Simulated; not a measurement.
# TiPt3: the spin part of the Knight shift

Wanted: spin susceptibility and spin part of the Knight shift of TiPt3, from the response to a Zeeman field.

Program: an electronic-structure code. Level of theory: DFT, PBE, plane-wave PAW, default files (PAW set soft_2), collinear spin, scalar-relativistic. Results are calculated unless marked as measured.

The database entry behind the starting cell is an old determination (1943), so it need not match the best structure at ambient conditions.

**1. The structure**

Symmetry: Pm-3m, No. 221, cubic system. Conventional cell: a = 3.897 Å, b = 3.897 Å, c = 3.897 Å, α = 90.00°, β = 90.00°, γ = 90.00°. Nearest to Pt lie 8 Pt at 2.76 Å and 4 Ti at 2.76 Å. Nearest to Ti lie 12 Pt at 2.76 Å. Farther neighbours are not listed.

The cell is an entry of the Crystallography Open Database; it need not be the form that is stable at ambient conditions.

**2. Applying a field to the spins**

A field acting on the spins alone polarises the electrons at the Fermi level, and through exchange the cores. The spin density that this leaves at a nucleus gives the contact field (2μ₀/3) μB ρ_s, and its ratio to B is the isotropic contact shift K; the spin-dipolar anisotropy is not included. The field, 400 T, is far above laboratory fields so that the moment stands clear of numerical noise; it splits the spins by 46 meV, against a smearing of 70 meV. The net moment comes from states near the Fermi level, so the mesh must be dense.

Contents of input.yaml:

```yaml
crystal:
  lattice:
    - [3.897, 0.0, 0.0]
    - [0.0, 3.897, 0.0]
    - [0.0, 0.0, 3.897]
  atoms:
    - { symbol: Pt, position: [0.5, 0.5, 0.0] }
    - { symbol: Pt, position: [0.5, 0.0, 0.5] }
    - { symbol: Pt, position: [0.0, 0.5, 0.5] }
    - { symbol: Ti, position: [0.0, 0.0, 0.0] }
kpoints:
  mp_grid: { grid: [11, 11, 11] }
scf:
  lower_state_search: "off"
  occupations: { method: fermi_dirac, width: 0.07 }
  convergence: { dr2_threshold: 1.0e-10 }
hamiltonian:
  xc: pbe
output:
  efg: { contact_densities: true, quadrupole_moments_barn: { Ti: 0.302 } }
  forces: false
  dos: { de: 0.02 }
  write_density: true
  write_potential: true
  elf: true
  volumetric_format: npy
magnetization:
  spin_polarized: true
  magnetic_field: 400
```

Started as:

```
$ dft run input.yaml --threads 4 --pin off --max-ram 8192MiB --backend cpu --events-out ev --progress --plain --runs-dir out
```

Numbers of over 12 decimals in the logs are rounded to 6 here.

Log:

```text
[a pick of lines, long numbers rounded; other set-up, energy and force rows are left out]
Functional definition: PBE
Basis set: ecut = 420 eV, 1189 PW (Γ)
Symmetry: 48 space group operations
k-points: 56 of 1331
SCF iter   1: F=—  HF=-40083.837973 eV  |F-HF|=—  |Δ(HF+E_count)|=         —  Δρ=2.00e-1 (↑2.00e-1 ↓2.00e-1)  dr2=1.80e2  dr2_m=9.35e-4  M=0.089 μB ∫|m|=0.089 μB  β_m=1.00  ethr=3.10e-3  ⟨swp⟩=5.1  Hψ=14271  notcnv=0
preconditioner: auto → Kerker (q_TF=auto, 2.778 Å⁻¹)  [metal: Δε(μ)=0.020 eV  Ē_g=6.140 eV  σ=0.070 eV  W_gap=0.07  n_scr=18 (ndim 8)  ℏωp=28.1 eV  f_vac=0.000  D(μ)=3.85/eV (n_scr^D=32)]
SCF iter   2: F=—  HF=-40074.682078 eV  |F-HF|=—  |Δ(HF+E_count)|=    9.16e0  Δρ=6.57e-2 (↑6.57e-2 ↓6.47e-2)  dr2=1.12e1  dr2_m=6.82e-4  M=0.005 μB ∫|m|=0.006 μB  β_m=0.30  ethr=3.10e-3  ⟨swp⟩=4.1  Hψ=10988  notcnv=0  defer=8
preconditioner: auto → Resta (q_TF=auto, 2.778 Å⁻¹)  ε∞=13.7  [insulator: Δε(μ)=0.365 eV  Ē_g=7.887 eV  σ=0.070 eV  W_gap=0.63  n_scr=18 (ndim 8)  ℏωp=28.1 eV  f_vac=0.000  D(μ)=0.19/eV (n_scr^D=0)  ε∞_Penn≈13.7]
SCF iter   3: F=—  HF=-40072.990897 eV  |F-HF|=—  |Δ(HF+E_count)|=    1.69e0  Δρ=4.19e-2 (↑4.19e-2 ↓4.11e-2)  dr2=4.40e0  dr2_m=3.22e-4  M=0.007 μB ∫|m|=0.007 μB  β_m=0.30  ethr=3.10e-3  ⟨swp⟩=2.8  Hψ=9668  notcnv=0  defer=49
SCF iter   4: F=—  HF=-40074.485249 eV  |F-HF|=—  |Δ(HF+E_count)|=    1.49e0  Δρ=1.14e-1 (↑1.14e-1 ↓1.09e-1)  dr2=5.01e1  dr2_m=4.76e-3  M=0.159 μB ∫|m|=0.159 μB  β_m=1.00  ethr=3.10e-3  ⟨swp⟩=4.1  Hψ=11114  notcnv=0  defer=18
SCF iter   5: F=—  HF=-40072.305179 eV  |F-HF|=—  |Δ(HF+E_count)|=    2.18e0  Δρ=2.37e-2 (↑2.37e-2 ↓2.11e-2)  dr2=1.91e0  dr2_m=3.40e-3  M=0.010 μB ∫|m|=0.020 μB  β_m=0.30  ethr=3.10e-3  ⟨swp⟩=3.1  Hψ=10142  notcnv=0
SCF iter   6: F=—  HF=-40067.174292 eV  |F-HF|=—  |Δ(HF+E_count)|=    5.13e0  Δρ=1.21e-1 (↑1.21e-1 ↓7.47e-2)  dr2=1.32e1  dr2_m=3.87e0  M=5.533 μB ∫|m|=5.533 μB  ethr=2.90e-3  ⟨swp⟩=2.1  Hψ=5957  notcnv=0
SCF iter   7: F=—  HF=-40070.986411 eV  |F-HF|=—  |Δ(HF+E_count)|=         —  Δρ=6.27e-2 (↑5.54e-2 ↓6.27e-2)  dr2=1.38e0  dr2_m=1.73e0  M=1.420 μB ∫|m|=1.558 μB  β_m=0.30  ethr=2.90e-3  ⟨swp⟩=2.0  Hψ=5599  notcnv=0  defer=20
SCF iter   8: F=—  HF=-40071.396063 eV  |F-HF|=—  |Δ(HF+E_count)|=   4.10e-1  Δρ=6.42e-2 (↑6.42e-2 ↓5.37e-2)  dr2=7.19e-1  dr2_m=1.80e0  M=0.457 μB ∫|m|=0.689 μB  β_m=0.30  ethr=2.09e-3  ⟨swp⟩=2.1  Hψ=5769  notcnv=0  defer=35
SCF iter   9: F=—  HF=-40071.679166 eV  |F-HF|=—  |Δ(HF+E_count)|=   2.83e-1  Δρ=4.51e-2 (↑4.51e-2 ↓3.87e-2)  dr2=1.99e-1  dr2_m=9.28e-1  M=0.407 μB ∫|m|=0.614 μB  β_m=0.30  ethr=1.09e-3  ⟨swp⟩=2.0  Hψ=5547  notcnv=0  defer=48
SCF iter  10: F=—  HF=-40071.936404 eV  |F-HF|=—  |Δ(HF+E_count)|=   2.57e-1  Δρ=3.23e-2 (↑2.56e-2 ↓3.23e-2)  dr2=1.50e0  dr2_m=2.67e-1  M=0.733 μB ∫|m|=0.859 μB  β_m=0.30  ethr=3.02e-4  ⟨swp⟩=2.6  Hψ=9005  notcnv=0  defer=41
[...]
SCF iter  15: F=—  HF=-40072.080623 eV  |F-HF|=—  |Δ(HF+E_count)|=   1.93e-3  Δρ=1.70e-3 (↑1.70e-3 ↓7.05e-4)  dr2=1.65e-3  dr2_m=7.04e-4  M=0.051 μB ∫|m|=0.071 μB  β_m=0.89  ethr=2.09e-6  ⟨swp⟩=2.1  Hψ=7002  notcnv=0  defer=3
SCF iter  16: F=—  HF=-40072.080938 eV  |F-HF|=—  |Δ(HF+E_count)|=   3.15e-4  Δρ=6.89e-4 (↑6.89e-4 ↓3.65e-4)  dr2=1.57e-4  dr2_m=1.45e-4  M=0.043 μB ∫|m|=0.050 μB  β_m=0.94  ethr=2.09e-6  ⟨swp⟩=1.4  Hψ=4884  notcnv=0  defer=3
SCF iter  17: F=—  HF=-40072.080959 eV  |F-HF|=—  |Δ(HF+E_count)|=         —  Δρ=5.07e-4 (↑4.91e-4 ↓5.07e-4)  dr2=1.00e-6  dr2_m=1.35e-4  M=0.029 μB ∫|m|=0.029 μB  β_m=0.94  ethr=2.38e-7  ⟨swp⟩=5.6  Hψ=11897  notcnv=0
SCF iter  18: F=—  HF=-40072.081026 eV  |F-HF|=—  |Δ(HF+E_count)|=   6.70e-5  Δρ=2.31e-4 (↑2.31e-4 ↓1.48e-4)  dr2=1.27e-5  dr2_m=1.87e-5  M=0.034 μB ∫|m|=0.034 μB  β_m=0.97  ethr=1.52e-9  ⟨swp⟩=2.0  Hψ=9394  notcnv=0
SCF iter  19: F=—  HF=-40072.081062 eV  |F-HF|=—  |Δ(HF+E_count)|=   3.54e-5  Δρ=3.12e-4 (↑1.97e-4 ↓3.12e-4)  dr2=2.63e-4  dr2_m=2.09e-6  M=0.035 μB ∫|m|=0.036 μB  β_m=0.68  ethr=1.52e-9  ⟨swp⟩=2.7  Hψ=9077  notcnv=0  recentre
SCF iter  20: F=—  HF=-40072.081039 eV  |F-HF|=—  |Δ(HF+E_count)|=   2.25e-5  Δρ=8.90e-5 (↑8.90e-5 ↓3.30e-5)  dr2=3.43e-6  dr2_m=1.99e-6  M=0.036 μB ∫|m|=0.036 μB  β_m=0.84  ethr=1.52e-9  ⟨swp⟩=2.9  Hψ=8745  notcnv=0
SCF iter  21: F=—  HF=-40072.081041 eV  |F-HF|=—  |Δ(HF+E_count)|=   1.55e-6  Δρ=7.94e-6 (↑7.94e-6 ↓5.72e-6)  dr2=1.44e-8  dr2_m=2.39e-8  M=0.036 μB ∫|m|=0.037 μB  β_m=0.92  ethr=1.52e-9  ⟨swp⟩=2.0  Hψ=7997  notcnv=0
SCF iter  22: F=—  HF=-40072.081041 eV  |F-HF|=—  |Δ(HF+E_count)|=   2.63e-8  Δρ=1.22e-6 (↑1.22e-6 ↓1.10e-6)  dr2=3.10e-10  dr2_m=6.61e-10  M=0.036 μB ∫|m|=0.037 μB  β_m=0.96  ethr=2.19e-11  ⟨swp⟩=2.0  Hψ=6967  notcnv=0
SCF iter  23: F=-40072.081041 eV  HF=-40072.081041 eV  |F-HF|=1.46e-11  |Δ(HF+E_count)|=  8.95e-10  Δρ=2.30e-7 (↑1.53e-7 ↓2.30e-7)  dr2=4.48e-11  dr2_m=1.08e-11  M=0.036 μB ∫|m|=0.037 μB  β_m=0.91  ethr=1.00e-12  ⟨swp⟩=3.0  Hψ=11593  notcnv=0
SCF iter  24: F=-40072.081041 eV  HF=-40072.081041 eV  |F-HF|=2.91e-11  |Δ(HF+E_count)|=  7.28e-12  Δρ=4.27e-8 (↑4.27e-8 ↓2.47e-8)  dr2=1.17e-12  dr2_m=4.83e-13  M=0.036 μB ∫|m|=0.037 μB  ethr=1.00e-12  ⟨swp⟩=1.0  Hψ=9674  notcnv=0
SCF converged after 24 iterations
Magnetization: 0.0363 μB (33.0182 up, 32.9818 down)
Absolute magnetization: 0.0374 μB (∫|ρ↑−ρ↓|, with the PAW one-centre terms)
Per-site moments (μB) at R_I (Å): [(0.00422852, 1.136683), (0.00422852, 1.136683), (0.00422852, 1.136683), (0.020348, 1.136683)]
Free energy (F): -40072.081041 eV
Fermi energy:    22.573290 eV
--- PAW observables at the nuclei: V_zz in 10²¹ V/m², potentials from the cell's mean, atoms counted from 1 ---
  atom   1  Pt V_zz =    -7.755731   η = 0.0000   by run symmetry: allowed
            electrostatic potential = -16126.739903 V   contact ρ = 12084559.031340 e/Å³   contact ρ_s (e/Å³): all electrons -0.084909, valence -0.067830
  atom   2  Pt V_zz =    -7.755731   η = 0.0000   by run symmetry: allowed
            electrostatic potential = -16126.739903 V   contact ρ = 12084559.031340 e/Å³   contact ρ_s (e/Å³): all electrons -0.084909, valence -0.067830
  atom   3  Pt V_zz =    -7.755731   η = 0.0000   by run symmetry: allowed
            electrostatic potential = -16126.739903 V   contact ρ = 12084559.031340 e/Å³   contact ρ_s (e/Å³): all electrons -0.084909, valence -0.067830
  atom   4  Ti V_zz =    -0.000000   η = 0.0000   by run symmetry: forbidden   C_q = -0.0000 MHz
            electrostatic potential = -2542.904875 V   contact ρ = 56789.263177 e/Å³   contact ρ_s (e/Å³): all electrons -0.015703, valence +0.025556
--- Band table (eV; the first three rows and the last of 112) ---
  k-point 0 ↑: bands = ["-76.4923", "-76.4557", "-76.4557", "-35.5767", "-30.8800", "-30.8800", "-30.8800", "-30.6865", "-30.6865", "-30.6865", "-30.5322", "-30.5322", "-30.5322", "-11.8049", "-11.8049", "-11.8049", "12.3445", "15.1292", "15.5019", "15.5019", "15.8029", "15.8029", "15.8029", "18.9385", "18.9385", "18.9385", "20.8797", "20.8797", "22.0519", "22.6204", "22.6204", "22.6204", "23.9779", "23.9779", "24.1631", "24.1631", "24.1631", "24.6082", "24.6082", "24.6082", "31.0102"]
  k-point 1 ↑: bands = ["-76.4916", "-76.4564", "-76.4557", "-35.5769", "-30.8760", "-30.8760", "-30.8733", "-30.6876", "-30.6876", "-30.6868", "-30.5392", "-30.5352", "-30.5352", "-11.8074", "-11.8054", "-11.8054", "12.4551", "15.1997", "15.5427", "15.5942", "15.8433", "15.8711", "15.8711", "18.8708", "18.9726", "18.9726", "20.7839", "20.8942", "21.9506", "22.1112", "22.1112", "22.6207", "23.4617", "23.9201", "23.9201", "23.9246", "24.0829", "24.6053", "25.2916", "25.2916", "30.8117"]
  k-point 2 ↑: bands = ["-76.4897", "-76.4583", "-76.4557", "-35.5774", "-30.8647", "-30.8647", "-30.8538", "-30.6910", "-30.6910", "-30.6876", "-30.5596", "-30.5432", "-30.5432", "-11.8140", "-11.8066", "-11.8066", "12.7792", "15.3985", "15.6530", "15.8626", "15.9606", "16.0741", "16.0741", "18.6812", "19.0611", "19.0611", "20.5086", "20.9277", "21.1983", "21.1983", "21.6528", "22.2949", "22.6215", "23.5420", "23.5420", "23.7844", "23.8568", "24.5979", "26.4304", "26.4304", "30.3627"]
  k-point 55 ↓: bands = ["-76.4195", "-76.4188", "-76.4188", "-35.5081", "-30.9101", "-30.8108", "-30.8105", "-30.8105", "-30.5230", "-30.5230", "-30.5219", "-30.4841", "-30.4841", "-11.7510", "-11.7501", "-11.7501", "15.1366", "15.2093", "15.2093", "15.6262", "18.0877", "18.0877", "18.1698", "18.8491", "18.9814", "18.9814", "19.5630", "19.5630", "21.2626", "21.3164", "21.3164", "21.7857", "22.1791", "22.6640", "22.6640", "23.8167", "23.8167", "24.1098", "24.2704", "24.2704", "28.3141"]
```

Elapsed: 12 s, on 4 threads of Arm Neoverse V1, shared host; peak memory 0.57 GiB; 45 s of CPU time.

The moment is 0.0363 μB a cell, a spin susceptibility of 12.7 × 10⁻⁶ emu per mole of atoms. With 7.769 T for 1 e/Å³:

```csv
site,nucleus,contact shift (ppm),from valence states,rest (mostly cores)
Pt,195Pt,-1650,-1320,-332
Ti,47Ti,-305,496,-801
```

The split depends on the files: semicore shells that they treat as valence count in the first part.

Spin density in the ac plane at fractional y = 0.000, with atoms of Pt and Ti within 0.2 Å of it.

Ten even steps from '0' (-0.05 × 1e-2 e/Å³) to '9' (1.77 × 1e-2 e/Å³), each cell a mean:
```
86200000000136
33200000000123
01100000000011
00000000000000
00000000000000
00000000000000
00000001000000
00000000000000
00000000000000
00000000000000
00000000000000
22100000000122
75200000000136
97200000000038
```
Columns run along a (3.9 Å), rows up along c (3.9 Å). Atoms in or near the plane, at fractional coordinates: Pt at (0.50, 0.50), Ti at (0.00, 0.00).

**3. Is the response linear?**

The shift is a ratio that holds only while the moment grows in step with the field, so the field is doubled.

input.yaml: that of step 2 with these lines changed.

```diff
@@ -21,9 +21,4 @@
   forces: false
-  dos: { de: 0.02 }
-  write_density: true
-  write_potential: true
-  elf: true
-  volumetric_format: npy
 magnetization:
   spin_polarized: true
-  magnetic_field: 400
+  magnetic_field: 800
```

Log:

```text
[a pick of lines, long numbers rounded; other set-up, energy and force rows are left out]
[...]
Basis set: ecut = 420 eV, 1189 PW (Γ)
[... 1 set-up line as in the run before ...]
k-points: 56 of 1331
[...]
SCF converged after 21 iterations
Magnetization: 0.0726 μB (33.0363 up, 32.9637 down)
Absolute magnetization: 0.0746 μB (∫|ρ↑−ρ↓|, with the PAW one-centre terms)
Per-site moments (μB) at R_I (Å): [(0.00867056, 1.136683), (0.00867056, 1.136683), (0.00867056, 1.136683), (0.040096, 1.136683)]
Free energy (F): -40072.082302 eV
Fermi energy:    22.569090 eV
[...]
atom   1  Pt V_zz =    -7.728604   η = 0.0000   by run symmetry: allowed
[...]
atom   2  Pt V_zz =    -7.728604   η = 0.0000   by run symmetry: allowed
[...]
atom   3  Pt V_zz =    -7.728604   η = 0.0000   by run symmetry: allowed
[...]
atom   4  Ti V_zz =    -0.000000   η = 0.0000   by run symmetry: forbidden   C_q = -0.0000 MHz
[...]
```

The job ended after 9.5 s (4 threads; peak memory 0.55 GiB; 35 s of CPU time).

The moment goes from 0.0363 to 0.0726 μB, a factor of 2.00, and the shift of Pt from -1650 to -1650 ppm. The response is linear on all sites, to 3 % of the larger of shift and valence part or 3 ppm; the largest move is +5 ppm, on Ti.

**4. How settled the numbers are**

Each row names what differs in the settings from the first run, the PAW files staying the same unless named (PBE, default files (PAW set soft_2), mesh 11×11×11, fermi dirac smearing of 0.07 eV, cutoff 420 eV, 400 T). Shifts in ppm; times on 4 threads of Arm Neoverse V1, shared host.

```csv
run,time,χ_s (10⁻⁶ emu/mol),Pt,Ti
first run,12 s,12.7,-1650,-305
volume × 0.960,11 s,12.5,-1590,-292
fermi dirac 0.1 eV,11 s,16.1,-1930,-375
LDA,11 s,12.4,-1120,-295
```

**5. Results**

```yaml
195pt_contact_shift: -1650 ppm
47ti_contact_shift: -305 ppm
spin_susceptibility: 12.7 × 10⁻⁶ emu per mole of atoms
```

In words: The spin part of the Knight shift is -1650 ppm on Pt and -305 ppm on Ti in the first run. For its size, with shifts under 60 ppm counted as 60, Pt moves most with the settings. Widening the smearing to 0.1 eV changes the shift of Pt by -283 ppm. No row of the table has a finer mesh on this cell, so the value may still hold a sampling error. Another functional changes the shift of Pt by +529 ppm (LDA). Over the rows of this table on the first cell the shift spans -1930 to -1120 ppm on Pt and -375 to -295 ppm on Ti. On Ti the cores give a negative part that outweighs the valence part, as is usual where d states carry the induced moment. 1 further run of this session (failed, refused or on trial settings) is not shown. The orbital shift is left out; on d- and f-block metals such as Pt and Ti it can be large. Spin-orbit coupling is missing.

[Logs are printed without paths, hosts, clocks, repeated set-up lines and the standing remarks that a program may print on its own settings, such as how far it seeks lower states.]

[Hosts, paths, dates, database ids (printed as entryN), source tags and the programs' standing remarks are cut or masked in the printed files.]
